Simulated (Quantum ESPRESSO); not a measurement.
# Moments of RbFeF4 from a parallel start, part 2 of 3

Does RbFeF4 keep a moment from a parallel start?

Quantum ESPRESSO 7.5; PBE with U = 2.7 eV on Fe d (ortho-atomic projectors); plane waves with GBRV 1.5 PBE potentials, no spin-orbit coupling.

So far, absolute magnetization (μB): step 2 (start 1: ferro +) 5.02.

### Step 3. Start 2: no spin polarisation

Contents of pw.in:

```
&CONTROL
  calculation = 'scf'
  prefix = 'pwscf'
  outdir = './tmp'
  pseudo_dir = './pseudo'
  disk_io = 'nowf'
  tprnfor = .true.
  tstress = .true.
/
&SYSTEM
  ibrav = 0
  nat = 6
  ntyp = 3
  ecutwfc = 40
  ecutrho = 280
  nbnd = 37
  occupations = 'smearing'
  smearing = 'fd'
  degauss = 0.00999582
/
&ELECTRONS
  conv_thr = 1.2d-08
  electron_maxstep = 150
  mixing_beta = 0.3
/
ATOMIC_SPECIES
Rb     85.4678 rb_pbe_v1.uspp.F.UPF
Fe     55.8450 fe_pbe_v1.5.uspp.F.UPF
F      18.9984 f_pbe_v1.4.uspp.F.UPF
CELL_PARAMETERS angstrom
   3.8940647850    0.0000000000    0.0000000000
   0.0000000000    3.8940647850    0.0000000000
   0.0000000000    0.0000000000    6.3780843400
ATOMIC_POSITIONS crystal
Rb      0.0000000000    0.0000000000    0.0000000000
Fe      0.5000000000    0.5000000000    0.5000000000
F       0.5000000000    0.5000000000    0.7959481200
F       0.5000000000    0.5000000000    0.2040518800
F       0.5000000000    0.0000000000    0.5000000000
F       0.0000000000    0.5000000000    0.5000000000
K_POINTS automatic
6 6 6 0 0 0
HUBBARD {ortho-atomic}
U Fe-3d 2.7000
```

The run is started by

```bash
> OMP_NUM_THREADS=1 mpirun -n 2 pw.x -nk 2 -in pw.in > pw.out
```

What it wrote:

```text
[banner, memory and clock lines left out]
Program PWSCF v.7.5 starts

     Message from routine setup:
     using ibrav=0 with symmetry is DISCOURAGED, use correct ibrav instead

     bravais-lattice index     =            0
     lattice parameter (alat)  =       7.3587  a.u.
     unit-cell volume          =     652.6693 (a.u.)^3
     number of atoms/cell      =            6
     number of atomic types    =            3
     number of electrons       =        53.00
     number of Kohn-Sham states=           37
     kinetic-energy cutoff     =      40.0000  Ry
     charge density cutoff     =     280.0000  Ry
     scf convergence threshold =      1.2E-08
     mixing beta               =       0.3000
     number of iterations used =            8  plain     mixing
     Exchange-correlation=  SLA  PW   PBX  PBC
                           (   1   4   3   4   0   0   0)
     Hubbard projectors: ortho-atomic
     Hubbard parameters of DFT+U (Dudarev formulation) in eV:
     U(Fe-3d) =  2.7000

     Internal variables: lda_plus_u =T, lda_plus_u_kind = 0

     Internal variables: orbital_resolved =F, hub_pot_fix =F, apply_U = F

     celldm(1)=   7.358716  celldm(2)=   0.000000  celldm(3)=   0.000000
     celldm(4)=   0.000000  celldm(5)=   0.000000  celldm(6)=   0.000000

     crystal axes: (cart. coord. in units of alat)
               a(1) = (   1.000000   0.000000   0.000000 )
               a(2) = (   0.000000   1.000000   0.000000 )
               a(3) = (   0.000000   0.000000   1.637899 )

     reciprocal axes: (cart. coord. in units 2 pi/alat)
               b(1) = (  1.000000  0.000000  0.000000 )
               b(2) = (  0.000000  1.000000  0.000000 )
               b(3) = (  0.000000  0.000000  0.610538 )

     PseudoPot. # 1 for Rb read from file:
     rb_pbe_v1.uspp.F.UPF
     Pseudo is Ultrasoft + core correction, Zval =  9.0

     PseudoPot. # 2 for Fe read from file:
     fe_pbe_v1.5.uspp.F.UPF
     Pseudo is Ultrasoft + core correction, Zval = 16.0

     PseudoPot. # 3 for F  read from file:
     f_pbe_v1.4.uspp.F.UPF
     Pseudo is Ultrasoft, Zval =  7.0

     atomic species   valence    mass     pseudopotential
     Rb                9.00    85.46780     Rb( 1.00)
     Fe               16.00    55.84500     Fe( 1.00)
     F                 7.00    18.99840     F ( 1.00)

     16 Sym. Ops., with inversion, found

   Cartesian axes

     site n.     atom                  positions (alat units)
         1        Rb     tau(   1) = (   0.0000000   0.0000000   0.0000000  )
         2        Fe     tau(   2) = (   0.5000000   0.5000000   0.8189494  )
         3        F      tau(   3) = (   0.5000000   0.5000000   1.3036825  )
         4        F      tau(   4) = (   0.5000000   0.5000000   0.3342163  )
         5        F      tau(   5) = (   0.5000000   0.0000000   0.8189494  )
         6        F      tau(   6) = (   0.0000000   0.5000000   0.8189494  )

     number of k points=    40  Fermi-Dirac smearing, width (Ry)=  0.0100
                       cart. coord. in units 2pi/alat
        k(    1) = (   0.0000000   0.0000000   0.0000000), wk =   0.0092593
        k(    2) = (   0.0000000   0.0000000   0.1017564), wk =   0.0185185
        k(    3) = (   0.0000000   0.0000000   0.2035128), wk =   0.0185185
        k(    4) = (   0.0000000   0.0000000  -0.3052692), wk =   0.0092593
        k(    5) = (   0.0000000   0.1666667   0.0000000), wk =   0.0370370
        [... 35 further k-points ...]

     Dense  grid:    51681 G-vectors     FFT dimensions: (  40,  40,  72)

     Smooth grid:    22241 G-vectors     FFT dimensions: (  30,  30,  50)

     Check: negative core charge=   -0.000017

     Initial potential from superposition of free atoms

     starting charge      51.4945, renormalised to      53.0000

     negative rho (up, down):  7.480E-02 0.000E+00

     STARTING HUBBARD OCCUPATIONS:

     =================== HUBBARD OCCUPATIONS ===================
     ------------------------ ATOM    2 ------------------------
     Tr[ns(  2)] =   5.00000
     [... lines left out ...]
     Number of occupied Hubbard levels =    5.0000

     Atomic wfc used for Hubbard projectors are orthogonalized

     Starting wfcs are   39 randomized atomic wfcs

     Self-consistent Calculation

     iteration #  1     ecut=    40.00 Ry     beta= 0.30
     Davidson diagonalization with overlap
     ethr =  1.00E-02,  avg # of iterations =  4.4

     =================== HUBBARD OCCUPATIONS ===================
     ------------------------ ATOM    2 ------------------------
     Tr[ns(  2)] =   5.83091
     [... lines left out ...]
     Number of occupied Hubbard levels =    5.8309

     Threshold (ethr) on eigenvalues was too large:
     Diagonalizing with lowered threshold

     Davidson diagonalization with overlap
     ethr =  5.22E-04,  avg # of iterations =  1.5

     negative rho (up, down):  7.357E-02 0.000E+00

     total energy              =    -498.11513347 Ry
     estimated scf accuracy    <       0.29786043 Ry

     iteration #  2     ecut=    40.00 Ry     beta= 0.30
     Davidson diagonalization with overlap
     ethr =  5.62E-04,  avg # of iterations =  2.3

     negative rho (up, down):  7.329E-02 0.000E+00

     total energy              =    -498.15025797 Ry
     estimated scf accuracy    <       0.15334530 Ry

     [... further iterations left out ...]

     iteration # 11     ecut=    40.00 Ry     beta= 0.30
     Davidson diagonalization with overlap
     ethr =  2.31E-09,  avg # of iterations =  1.0

     negative rho (up, down):  7.321E-02 0.000E+00

     total energy              =    -498.16430166 Ry
     estimated scf accuracy    <       0.00000004 Ry

     iteration # 12     ecut=    40.00 Ry     beta= 0.30
     Davidson diagonalization with overlap
     ethr =  7.22E-11,  avg # of iterations =  2.7

     negative rho (up, down):  7.321E-02 0.000E+00

     End of self-consistent calculation

     =================== HUBBARD OCCUPATIONS ===================
     ------------------------ ATOM    2 ------------------------
     Tr[ns(  2)] =   6.04947
     [... lines left out ...]
     Number of occupied Hubbard levels =    6.0495
     [... lines left out ...]
     the Fermi energy is     3.2631 ev

!    total energy              =    -498.16430227 Ry
     estimated scf accuracy    <          5.7E-09 Ry
     smearing contrib. (-TS)   =      -0.02178237 Ry
     internal energy E=F+TS    =    -498.14251990 Ry

     The total energy is F=E-TS. E is the sum of the following terms:
     one-electron contribution =    -397.21026568 Ry
     hartree contribution      =     220.90356150 Ry
     xc contribution           =     -79.51046630 Ry
     ewald contribution        =    -242.45538523 Ry
     Hubbard energy            =       0.13003581 Ry

     convergence has been achieved in  12 iterations

     negative rho (up, down):  7.321E-02 0.000E+00

     Forces acting on atoms (cartesian axes, Ry/au):

     atom    1 type  1   force =     0.00000000    0.00000000    0.00000000
     atom    2 type  2   force =     0.00000000    0.00000000    0.00000000
     atom    3 type  3   force =     0.00000000    0.00000000   -0.03176459
     atom    4 type  3   force =     0.00000000    0.00000000    0.03176459
     atom    5 type  3   force =     0.00000000    0.00000000    0.00000000
     atom    6 type  3   force =     0.00000000    0.00000000    0.00000000

     Total force =     0.044922     Total SCF correction =     0.000044

     Computing stress (Cartesian axis) and pressure

     negative rho (up, down):  7.321E-02 0.000E+00
          total   stress  (Ry/bohr**3)                   (kbar)     P=      -45.40
  -0.00030810   0.00000000   0.00000000          -45.32        0.00        0.00
   0.00000000  -0.00030810   0.00000000            0.00      -45.32        0.00
   0.00000000   0.00000000  -0.00030961            0.00        0.00      -45.54
```

It took 44 s on 2 MPI ranks of Arm Neoverse V2, shared host; peak memory 0.39 GiB; 88 s of CPU time.

This step gave:

```yaml
smearing_term_ts: 0.2964 eV
pressure: -4.540 GPa
final_state: non-magnetic (no spin polarisation)
```

### Step 4. What a mistake does

As a test, an input with a fault in it is run.

pw.in, as its differences from that of step 3:

```diff
@@ -15,3 +15,3 @@
   ecutrho = 280
-  nbnd = 37
+  nbnd = 39
   occupations = 'smearing'
@@ -19,2 +19,6 @@
   degauss = 0.00999582
+  nspin = 2
+  starting_magnetization(1) = 0
+  starting_magnetization(2) = 0.25
+  starting_magnetization(3) = 0
 /
@@ -22,3 +26,3 @@
   conv_thr = 1.2d-08
-  electron_maxstep = 150
+  electron_maxstep = 50
   mixing_beta = 0.3
@@ -26,3 +30,3 @@
 ATOMIC_SPECIES
-Rb     85.4678 rb_pbe_v1.uspp.F.UPF
+Rb     85.4678 missing.upf
 Fe     55.8450 fe_pbe_v1.5.uspp.F.UPF
```

What it wrote:

```text
     [... lines left out ...]
Program PWSCF v.7.5 starts
     Error in routine readpp (1):
     file ./pseudo/missing.upf not found
 %%%%%%%%%%%%%%%%%%%%%%%%%%%%%%%%%%%%%%%%%%%%%%%%%%%%%%%%%%%%%%%%%%%%%%%%%%%%%%
     stopping ...
```

It took 0.5 s on 2 MPI ranks; peak memory 0.05 GiB.

The program refused the input before any cycle.

The program's message: “readpp (1): file ./pseudo/missing.upf not found”

The fault put into the input: a potential file that isn't there.

### Step 5. Ranking

An order is kept where moments of 0.15 μB or more survive with the typed signs; meshes match where a doubled cell samples the same k points as the first cell.

Orders:

```csv
start,final state,typed order kept,energy over the lowest (meV a seeded atom),largest site moment (μB),net moment (μB a cell of the first run),mesh matched,CPU time (s)
ferro +,ferromagnetic,yes,0,3.982,4.999,yes,171.6
no spin polarisation,non-magnetic,-,2517,0,0,yes,87.74
```

### Step 6. The lowest state again, with its states saved

pw.in, as its differences from that of step 4:

```diff
@@ -5,3 +5,3 @@
   pseudo_dir = './pseudo'
-  disk_io = 'nowf'
+  disk_io = 'low'
   tprnfor = .true.
@@ -11,2 +11,3 @@
   ibrav = 0
+  celldm(1) = 8
   nat = 6
@@ -15,3 +16,3 @@
   ecutrho = 280
-  nbnd = 39
+  nbnd = 43
   occupations = 'smearing'
@@ -26,3 +27,3 @@
   conv_thr = 1.2d-08
-  electron_maxstep = 50
+  electron_maxstep = 150
   mixing_beta = 0.3
@@ -30,9 +31,9 @@
 ATOMIC_SPECIES
-Rb     85.4678 missing.upf
+Rb     85.4678 rb_pbe_v1.uspp.F.UPF
 Fe     55.8450 fe_pbe_v1.5.uspp.F.UPF
 F      18.9984 f_pbe_v1.4.uspp.F.UPF
-CELL_PARAMETERS angstrom
-   3.8940647850    0.0000000000    0.0000000000
-   0.0000000000    3.8940647850    0.0000000000
-   0.0000000000    0.0000000000    6.3780843400
+CELL_PARAMETERS alat
+   0.9198394944000    0.0000000000000    0.0000000000000
+   0.0000000000000    0.9198394944000    0.0000000000000
+   0.0000000000000    0.0000000000000    1.5066040752956
 ATOMIC_POSITIONS crystal
```

What it wrote:

```text
     [... lines left out ...]
Program PWSCF v.7.5 starts
     [... lines left out ...]
     number of atoms/cell      =            6
     [... lines left out ...]
     number of electrons       =        53.00
     number of Kohn-Sham states=           43
     kinetic-energy cutoff     =      40.0000  Ry
     charge density cutoff     =     280.0000  Ry
     scf convergence threshold =      1.2E-08
     [... lines left out ...]
     16 Sym. Ops., with inversion, found
     [... lines left out ...]
     number of k points=    40  Fermi-Dirac smearing, width (Ry)=  0.0100
     [... lines left out ...]
     iteration # 11     ecut=    40.00 Ry     beta= 0.30
     [... lines left out ...]
     Magnetic moment per site  (integrated on atomic sphere of radius R)
     atom   1 (R=0.297)  charge=  7.3833  magn=  0.0015
     atom   2 (R=0.184)  charge= 12.6887  magn=  3.9816
     atom   3 (R=0.184)  charge=  6.2794  magn=  0.1316
     atom   4 (R=0.184)  charge=  6.2794  magn=  0.1316
     atom   5 (R=0.184)  charge=  6.3113  magn=  0.1527
     atom   6 (R=0.184)  charge=  6.3113  magn=  0.1527
     [... lines left out ...]
     Tr[ns(  2)] (up, down, total) =   4.99098  0.63759  5.62857
     [... lines left out ...]
     the Fermi energy is     4.3259 ev
!    total energy              =    -498.34930924 Ry
     estimated scf accuracy    <          6.8E-09 Ry
     smearing contrib. (-TS)   =      -0.00007121 Ry
     [... lines left out ...]
     total magnetization       =     5.00 Bohr mag/cell
     absolute magnetization    =     5.02 Bohr mag/cell
     convergence has been achieved in  11 iterations
     [... lines left out ...]
     Total force =     0.017066     Total SCF correction =     0.000208
     [... lines left out ...]
          total   stress  (Ry/bohr**3)                   (kbar)     P=       36.94
     [... lines left out ...]
```

Wall time 90 s (2 MPI ranks); peak memory 0.41 GiB.

Read from the output:

- smearing term TS: 9.69e-4 eV
- pressure: 3.694 GPa
- magnetization: 4.999 μB
- absolute magnetization: 5.019 μB
- final state: ferromagnetic
- largest moment: 3.982 μB

(Continued in part 3 of 3.)

[Logs and program files are shortened in this print: banners, set-up blocks, solver, clock and traceback lines can be left out without a mark of their own.]

[Logs are printed without paths, hosts, clocks, repeated set-up lines and the standing remarks that a program may print on its own settings, such as how far it seeks lower states.]

[Hosts, paths, dates, database ids (printed as entryN), source tags and the programs' standing remarks are cut or masked in the printed files.]

[Where a cell is said to come from a database of computed structures, the database is the Materials Project.]
